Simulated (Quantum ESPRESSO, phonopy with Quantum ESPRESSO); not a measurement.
# CaSe (Fm-3m): a volume series of phonon spectra, part 6 of 8

Aim: how the vibrations of CaSe shift with volume, and the expansion that follows.

What experiment has found for this phase:
- heat capacity C_P per formula unit 48.1 J/mol/K near room temperature (given in “High-Throughput Prediction of Finite-Temperature Properties using the Quasi-Harmonic Approximation”, 2016, arXiv:1603.06924)

Quantum ESPRESSO 7.5; DFT LDA, scalar-relativistic, plane waves, GBRV ultrasoft pseudopotentials.

So far. Step 5 (Zone-centre response): The Born charges sum to zero within 0.041 e; the rest is removed before use. Acoustic frequencies in this log differ from zero by the error of the sum rule, which ph.x does not impose. Step 6 (A displaced supercell): At this level the gap is 1.70 eV on the k-mesh of the self-consistent run, which can miss the band edges.

The database entry behind the starting cell differs from later determinations by our own check (0.1 to 0.3 % short, probably kX units), so it need not match the best structure at ambient conditions.

### Step 8. Phonons, V/V0 1

This step: DFT LDA, scalar-relativistic, plane waves, GBRV ultrasoft pseudopotentials (phonopy with Quantum ESPRESSO 4.10.0 / 7.5).

Elapsed: 1.8 min, on 8 threads of Arm Neoverse V1, shared host; 14 min of CPU time.

Numbers from this step:

```
point group                              : m-3m
highest frequency                        : 267.6 cm⁻¹
Debye temperature from the second moment : 308 K
lowest frequency on the path             : 0 cm⁻¹
zero-point energy                        : 0.05854 eV/cell
Γ frequencies                            : 0, 0, 0, 191.3, 191.3, 191.3 cm⁻¹ (negative: imaginary)
```

Phonopy, LO-TO term from ph.x's tensors. Phonon branches along the path, in cm⁻¹:

```csv
point,branch 1,branch 2,branch 3,branch 4,branch 5,branch 6
Γ,0,0,0,191,191,268
halfway,69,69,139,200,200,223
X,83,83,123,198,198,210
halfway,87,98,121,194,201,211
U,99,115,126,184,210,212
jump to K,99,115,126,184,210,212
halfway,79,108,132,162,205,250
Γ,0,0,0,191,191,268
halfway,83,83,114,181,181,265
L,127,127,162,163,163,262
halfway,115,116,144,174,192,238
W,107,107,132,184,209,209
halfway,92,107,119,193,202,211
X,83,83,123,198,198,210
```

The phonon branches as a text plot (rows in cm⁻¹):

```
    262 |**                      *******************
    251 |  **                   *                   **
    240 |    *                **                      *
    229 |                   **                         *
    217 |     **           *                            *
    206 |       *********** *****                       *********
    195 |****************        ********             **     ****
    184 |                **        ***   ****        *  *****
    173 |                  *     **          ***  ******
    162 |                   **  *               *****
    151 |       **          ****               *    **
    139 |     **  *        *                 **       ***
    128 |          ***    *   ***               *****    ****
    117 |    *        ***** **              *  *     ***    *****
    106 |               *  ***  ***                     **** *
     95 |              ****   **             **             ****
     84 |  **     ******        ***        **                 ***
     72 |     ****                 **
     61 |    *                   ****    ***
     50 |
     39 | ***                      ***   **
     28 |                            *  *
     17 | *
      6 |*                            **
         Γ           X  U|K            Γ         L        W     X
```

Harmonic. Thermo, by row:

```csv
T (K),F_vib (meV/atom),S (J/mol-atom/K),C_V (J/mol-atom/K)
0,29.27,0,0
50,28.88,2.901,7.117
100,25.29,11.11,16.48
150,17.51,18.66,20.46
200,6.19,24.82,22.24
250,-8.02,29.89,23.16
300,-24.65,34.16,23.68
350,-43.33,37.84,24
400,-63.79,41.06,24.21
450,-85.82,43.92,24.36
500,-109.3,46.49,24.47
550,-134,48.83,24.55
600,-159.8,50.97,24.61
650,-186.8,52.94,24.66
700,-214.7,54.77,24.7
750,-243.5,56.47,24.73
800,-273.2,58.07,24.75
850,-303.7,59.57,24.77
900,-334.9,60.99,24.79
950,-366.9,62.33,24.81
1000,-399.5,63.6,24.82
```

The modes has structure finer than the step of the table below, so its rows give means over 10 cm⁻¹, whole bins alone (the curve runs from -10 to 285 cm⁻¹). Peaks (cm⁻¹: height): Ca 112.6: 0.0105, 200.0: 0.0425, 229.7: 0.0183, 239.0: 0.0195, 248.3: 0.0188; Se 121.9: 0.0510, 144.2: 0.0365, 200.0: 0.0152.

Phonopy on the run's constants, 17x17x17 mesh, Gaussian sigma 2.1 cm⁻¹. The modes by wavenumber; means over each step; values in 1/cm⁻¹/cell:

```csv
wavenumber (cm⁻¹),Ca,Se
0,1.9e-5,4.1e-5
10,1.2e-6,5.0e-6
20,1.9e-4,3.8e-4
30,2.8e-4,5.8e-4
40,6.7e-4,0.00141
50,0.00103,0.00226
60,0.00164,0.00377
70,0.00271,0.00662
80,0.00535,0.0139
90,0.00866,0.0239
100,0.00951,0.0293
110,0.00959,0.0353
120,0.00759,0.0454
130,0.00391,0.0270
140,0.00512,0.0291
150,0.00347,0.0197
160,0.0110,0.00370
170,0.0244,0.00699
180,0.0307,0.00962
190,0.0330,0.0116
200,0.0390,0.0137
210,0.0267,0.00700
220,0.0163,0.00182
230,0.0152,0.00110
240,0.0150,0.00126
250,0.0151,0.00177
260,0.0126,0.00224
270,0.00127,4.4e-4
280,0,0
```

No LO-TO term. The modes at Γ (shares of kinetic energy by element, %):

```csv
mode,frequency (cm⁻¹),symmetry,Ca %,Se %
1,0.0,T1u,34,66
2,0.0,T1u,34,66
3,0.0,T1u,34,66
4,191.3,T1u,66,34
5,191.3,T1u,66,34
6,191.3,T1u,66,34
```

Displacements in mode 5 (191.3 cm⁻¹), the largest set to 1:
```
Ca1  0.00  0.19  1.00
Se2  0.00 -0.10 -0.51
```

No mode is imaginary beyond numerical noise along the path.

The time given is that of the 2 pw.x runs on displaced cells behind this step.

### Step 9. Self-consistent run, V/V0 1.015

A tight ground state at this cell gives the energy of this member; its pressure is the stress at this cutoff, which can carry an offset from the finite basis.

This step: DFT LDA, scalar-relativistic, plane waves, GBRV ultrasoft pseudopotentials (Quantum ESPRESSO 7.5).

System of this step: CaSe. The structure is cubic, space group Fm-3m (No. 225). The conventional cell has a = 5.821 Å, b = 5.821 Å, c = 5.821 Å, α = 90.00°, β = 90.00°, γ = 90.00°. Ca has 6 Se at 2.91 Å nearest. Se has 6 Ca at 2.91 Å nearest. Farther neighbours and most contacts between anions are not listed.

scf.in reads:

```
 &control
    calculation='scf',
    prefix='x',
    outdir='./tmp',
    pseudo_dir='./pseudo',
    tprnfor=.true.,
    tstress=.true.,
 /
 &system
    ibrav=0,
    nat=2,
    ntyp=2,
    ecutwfc=40.0,
    ecutrho=240.0,
    occupations='fixed',
    nbnd=10,
 /
 &electrons
    conv_thr=1.0d-12,
    mixing_beta=0.7,
    electron_maxstep=100,
 /
ATOMIC_SPECIES
 Ca     40.0780  Ca.upf
 Se     78.9710  Se.upf
CELL_PARAMETERS angstrom
     0.000000000    2.910314755    2.910314755
     2.910314755    0.000000000    2.910314755
     2.910314755    2.910314755    0.000000000
ATOMIC_POSITIONS crystal
 Ca     0.000000000   0.000000000   0.000000000
 Se     0.500000000   0.500000000   0.500000000
K_POINTS automatic
 6 6 6 0 0 0
```

Command:

```sh
OMP_NUM_THREADS=1 mpirun -n 8 pw.x -nk 8 -in scf.in > scf.out
```

The program printed:

```text
[banner, memory and clock lines left out]
Program PWSCF v.7.5

     Message from routine setup:
     using ibrav=0 with symmetry is DISCOURAGED, use correct ibrav instead

     G-vector sticks info

     bravais-lattice index     =            0
     lattice parameter (alat)  =       7.7777  a.u.
     unit-cell volume          =     332.6952 (a.u.)^3
     number of atoms/cell      =            2
     number of atomic types    =            2
     number of electrons       =        16.00
[...]
atom    2 type  2   force =     0.00000000   -0.00000000   -0.00000000

     Total force =     0.000000     Total SCF correction =     0.000000

     Computing stress (Cartesian axis) and pressure

          total   stress  (Ry/bohr**3)                   (kbar)     P=       -8.35
  -0.00005675   0.00000000   0.00000000           -8.35        0.00        0.00
   0.00000000  -0.00005675   0.00000000            0.00       -8.35        0.00
   0.00000000   0.00000000  -0.00005675            0.00        0.00       -8.35

     XML data file, charge density, pseudopotentials, collected wavefunctions
[key lines of the parts left out:]
!    total energy              =    -118.40617394 Ry
convergence has been achieved in  12 iterations
```

Wall time 2.4 s (8 MPI ranks); 18 s of CPU time.

At this level the gap is 1.75 eV on the k-mesh of the self-consistent run, which can miss the band edges.

### Step 10. Born charges and dielectric tensor

In a polar crystal the Born charges and ε∞ give the long-range dipole term that a finite supercell misses. They are those of this k-mesh and were not tested on a denser one; where the gap is small they converge slowly, and the LO modes with them.

ph.in reads:

```
phonons
 &inputph
    prefix='x',
    outdir='./tmp',
    fildyn='x.dyn',
    tr2_ph=1.0d-18,
    epsil=.true.,
 /
0.000000000 0.000000000 0.000000000
```

scf.in is that of step 9.

Command:

```sh
OMP_NUM_THREADS=1 mpirun -n 8 ph.x -nk 8 -in ph.in > ph.out
```

The program printed:

```text
[banner, memory and clock lines left out]
Program PHONON v.7.5

     ./tmp/x.save/

     IMPORTANT: XC functional enforced from input :
     Exchange-correlation= PZ
                           (   1   1   0   0   0   0   0)
     Any further DFT definition will be discarded
     Please, verify this is what you really want

     G-vector sticks info

     Reading collected, re-writing distributed wavefunctions in ./tmp/

     Number and degeneracy of irreps per q-point
       N         xq(1)         xq(2)         xq(3)   N irreps
[...]
freq (    1) =      -0.203519 [THz] =      -6.788675 [cm-1]
     freq (    2) =      -0.203519 [THz] =      -6.788675 [cm-1]
     freq (    3) =      -0.203519 [THz] =      -6.788675 [cm-1]
     freq (    4) =       5.550088 [THz] =     185.131002 [cm-1]
     freq (    5) =       5.550088 [THz] =     185.131002 [cm-1]
     freq (    6) =       5.550088 [THz] =     185.131002 [cm-1]
 **************************************************************************

     Mode symmetry, O_h (m-3m)  point group:

     freq (   1-   3) =         -6.8  [cm-1]   --> T_1u G_15  G_4- I
     freq (   4-   6) =        185.1  [cm-1]   --> T_1u G_15  G_4- I
```

Wall time 31 s (8 MPI ranks).

ε∞:

```
6.18 0.00 0.00
0.00 6.18 0.00
0.00 0.00 6.18
```

The Born charges sum to zero within 0.039 e; the rest is removed before use. Acoustic frequencies in this log differ from zero by the error of the sum rule, which ph.x does not impose.

### Step 11. A displaced supercell

One atom (for the harmonic constants) or a pair of atoms (for the cubic ones) is moved by a few hundredths of an ångström; the forces on all atoms give a column of force constants. The threshold is tight because the forces are small.

System of this step: CaSe. The structure is orthorhombic, space group Imm2 (No. 44). The conventional cell has a = 8.232 Å, b = 11.641 Å, c = 8.232 Å, α = 90.00°, β = 90.00°, γ = 90.00°. Ca has 6 Se at 2.90 to 2.92 Å nearest. Ca has 6 Se at 2.91 Å nearest. Nearest to Ca lie 6 Se at 2.91 Å. Nearest to Se lie 6 Ca at 2.91 Å. Farther neighbours and most contacts between anions are not listed.

disp-00001.in reads:

```
 &control
    calculation='scf',
    prefix='x',
    outdir='./tmp',
    pseudo_dir='./pseudo',
    tprnfor=.true.,
    disk_io='none',
 /
 &system
    ibrav=0,
    nat=16,
    ntyp=2,
    ecutwfc=40.0,
    ecutrho=240.0,
    occupations='fixed',
    nbnd=66,
 /
 &electrons
    conv_thr=1.0d-11,
    mixing_beta=0.7,
    electron_maxstep=100,
 /
ATOMIC_SPECIES
 Ca     40.0780  Ca.upf
 Se     78.9710  Se.upf
CELL_PARAMETERS angstrom
     0.000000000    5.820629510    5.820629510
     5.820629510    0.000000000    5.820629510
     5.820629510    5.820629510    0.000000000
ATOMIC_POSITIONS crystal
 Ca     0.002429657   0.000000000   0.000000000
 Ca     0.500000000   0.000000000   0.000000000
 Ca     0.000000000   0.500000000   0.000000000
 Ca     0.500000000   0.500000000   0.000000000
 Ca     0.000000000   0.000000000   0.500000000
 Ca     0.500000000   0.000000000   0.500000000
 Ca     0.000000000   0.500000000   0.500000000
 Ca     0.500000000   0.500000000   0.500000000
 Se     0.250000000   0.250000000   0.250000000
 Se     0.750000000   0.250000000   0.250000000
 Se     0.250000000   0.750000000   0.250000000
 Se     0.750000000   0.750000000   0.250000000
 Se     0.250000000   0.250000000   0.750000000
 Se     0.750000000   0.250000000   0.750000000
 Se     0.250000000   0.750000000   0.750000000
 Se     0.750000000   0.750000000   0.750000000
K_POINTS automatic
 3 3 3 0 0 0
```

Command:

```sh
OMP_NUM_THREADS=1 mpirun -n 4 pw.x -nk 4 -in disp-00001.in > disp-00001.out
```

The program printed:

```text
[banner, memory and clock lines left out]
Program PWSCF v.7.5

     Message from routine setup:
     using ibrav=0 with symmetry is DISCOURAGED, use correct ibrav instead

     G-vector sticks info

     bravais-lattice index     =            0
     lattice parameter (alat)  =      15.5555  a.u.
     unit-cell volume          =    2661.5613 (a.u.)^3
     number of atoms/cell      =           16
     number of atomic types    =            2
     number of electrons       =       128.00
[...]
atom    1 type  1   force =    -0.00000000   -0.00273386   -0.00273386
     atom    2 type  1   force =    -0.00000000    0.00068447    0.00068447
     atom    3 type  1   force =     0.00055996   -0.00001655    0.00012440
[...]
atom   15 type  2   force =     0.00000540    0.00007460    0.00007460
     atom   16 type  2   force =    -0.00000007    0.00000645    0.00000645

     Total force =     0.004511     Total SCF correction =     0.000005
     Message from routine punch:
     Nothing written, as per user request (disk_io='none')
[key lines of the parts left out:]
!    total energy              =    -947.24931913 Ry
convergence has been achieved in  13 iterations
```

Elapsed: 1.8 min, on 4 MPI ranks.

### Step 12. Phonons, V/V0 1.015

This step: DFT LDA, scalar-relativistic, plane waves, GBRV ultrasoft pseudopotentials (phonopy with Quantum ESPRESSO 4.10.0 / 7.5).

Run time: 1.8 min. Hardware: 8 threads; 14 min of CPU time.

Phonopy, LO-TO term from ph.x's tensors. Phonon branches along the path, in cm⁻¹:

```csv
point,branch 1,branch 2,branch 3,branch 4,branch 5,branch 6
Γ,0,0,0,185,185,263
halfway,68,68,135,194,194,219
X,83,83,123,191,191,203
halfway,87,97,121,188,195,204
U,97,115,124,178,204,205
jump to K,97,115,124,178,204,205
halfway,78,104,129,157,199,246
Γ,0,0,0,185,185,263
halfway,81,81,112,176,176,261
L,124,124,158,158,159,258
halfway,113,114,142,168,186,233
W,107,107,129,179,202,202
halfway,92,106,119,187,196,204
X,83,83,123,191,191,203
```

The phonon branches as a text plot (rows in cm⁻¹):

```
    258 |**                      *******************
    247 |  **                   *                   **
    236 |    *                **                      *
    225 |                   **                         *
    214 |     **           *                            *
    203 |       *****************                       *********
    192 | ***************        *****                 *     ****
    181 |*              ***        **********        **  ****
    170 |                  *     **          ***    *****
    159 |                   **  *               *****
    148 |       ***         ****               *    **
    137 |     **           *                 **       ***
    126 |          *****  *     *                ****    ****  **
    115 |    *          *** ****            *  **   ****   ****
    104 |               *  ***  ***                     ******
     93 |              ****   **             **              ***
     82 |  **     ******        ***        **                  **
     71 |     ****                 **
     60 |    *                   ****    ***
     49 |                          **
     38 | ***                        *   **
     27 |                            *  *
     16 | *                             *
      5 |*                            **
         Γ           X  U|K            Γ         L        W     X
```

No mode is imaginary beyond numerical noise along the path. The highest zone-centre mode (no LO–TO term) moved by -3.1 % for a volume change of +1.5 %.

The time given is that of the 2 pw.x runs on displaced cells behind this step.

### Step 13. Self-consistent run, V/V0 0.985

A tight ground state at this cell gives the energy of this member; its pressure is the stress at this cutoff, which can carry an offset from the finite basis.

This step: DFT LDA, scalar-relativistic, plane waves, GBRV ultrasoft pseudopotentials (Quantum ESPRESSO 7.5).

System of this step: CaSe. Symmetry: Fm-3m, No. 225, cubic system. The conventional cell has a = 5.763 Å, b = 5.763 Å, c = 5.763 Å, α = 90.00°, β = 90.00°, γ = 90.00°. Nearest to Ca lie 6 Se at 2.88 Å. Se has 6 Ca at 2.88 Å nearest. Farther neighbours and most contacts between anions are not listed.

scf.in: that of step 10 with these lines changed.

```diff
@@ -26,5 +26,5 @@
 CELL_PARAMETERS angstrom
-     0.000000000    2.910314755    2.910314755
-     2.910314755    0.000000000    2.910314755
-     2.910314755    2.910314755    0.000000000
+     0.000000000    2.881354478    2.881354478
+     2.881354478    0.000000000    2.881354478
+     2.881354478    2.881354478    0.000000000
 ATOMIC_POSITIONS crystal
```

Command:

```sh
OMP_NUM_THREADS=1 mpirun -n 8 pw.x -nk 8 -in scf.in > scf.out
```

The program printed:

```text
[banner, memory and clock lines left out]
Program PWSCF v.7.5

     Message from routine setup:
     using ibrav=0 with symmetry is DISCOURAGED, use correct ibrav instead

     G-vector sticks info

     bravais-lattice index     =            0
     lattice parameter (alat)  =       7.7004  a.u.
     unit-cell volume          =     322.8618 (a.u.)^3
     number of atoms/cell      =            2
     number of atomic types    =            2
     number of electrons       =        16.00
[...]
atom    2 type  2   force =     0.00000000    0.00000000   -0.00000000

     Total force =     0.000000     Total SCF correction =     0.000000

     Computing stress (Cartesian axis) and pressure

          total   stress  (Ry/bohr**3)                   (kbar)     P=        8.92
   0.00006066   0.00000000   0.00000000            8.92        0.00        0.00
   0.00000000   0.00006066  -0.00000000            0.00        8.92       -0.00
  -0.00000000  -0.00000000   0.00006066           -0.00       -0.00        8.92

     XML data file, charge density, pseudopotentials, collected wavefunctions
[key lines of the parts left out:]
!    total energy              =    -118.40613770 Ry
convergence has been achieved in  12 iterations
```

The job ended after 2.4 s (8 MPI ranks).

The run ends at a pressure of 0.89 GPa.

### Step 14. Zone-centre response

In a polar crystal the Born charges and ε∞ give the long-range dipole term that a finite supercell misses. They are those of this k-mesh and were not tested on a denser one; where the gap is small they converge slowly, and the LO modes with them.

ph.in is that of step 10.

scf.in is that of step 13.

Command:

```sh
OMP_NUM_THREADS=1 mpirun -n 8 ph.x -nk 8 -in ph.in > ph.out
```

The program printed:

```text
[banner, memory and clock lines left out]
Program PHONON v.7.5

     ./tmp/x.save/

     IMPORTANT: XC functional enforced from input :
     Exchange-correlation= PZ
                           (   1   1   0   0   0   0   0)
     Any further DFT definition will be discarded
     Please, verify this is what you really want

     G-vector sticks info

     Reading collected, re-writing distributed wavefunctions in ./tmp/

     Number and degeneracy of irreps per q-point
       N         xq(1)         xq(2)         xq(3)   N irreps
[...]
freq (    1) =      -0.239122 [THz] =      -7.976251 [cm-1]
     freq (    2) =      -0.239122 [THz] =      -7.976251 [cm-1]
     freq (    3) =      -0.239122 [THz] =      -7.976251 [cm-1]
     freq (    4) =       5.909059 [THz] =     197.105003 [cm-1]
     freq (    5) =       5.909059 [THz] =     197.105003 [cm-1]
     freq (    6) =       5.909059 [THz] =     197.105003 [cm-1]
 **************************************************************************

     Mode symmetry, O_h (m-3m)  point group:

     freq (   1-   3) =         -8.0  [cm-1]   --> T_1u G_15  G_4- I
     freq (   4-   6) =        197.1  [cm-1]   --> T_1u G_15  G_4- I
```

Run time: 31 s. Hardware: 8 MPI ranks.

The Born charges sum to zero within 0.042 e; the rest is removed before use. Acoustic frequencies in this log differ from zero by the error of the sum rule, which ph.x does not impose.

[end of part 6 of 8]

[Logs are printed without paths, hosts, clocks, repeated set-up lines and the standing remarks that a program may print on its own settings, such as how far it seeks lower states.]

[Hosts, paths, dates, database ids (printed as entryN), source tags and the programs' standing remarks are cut or masked in the printed files.]

[A step with changed settings may run another functional than the one named; its input shows which.]

[Of the runs on displaced cells, only some may be shown.]
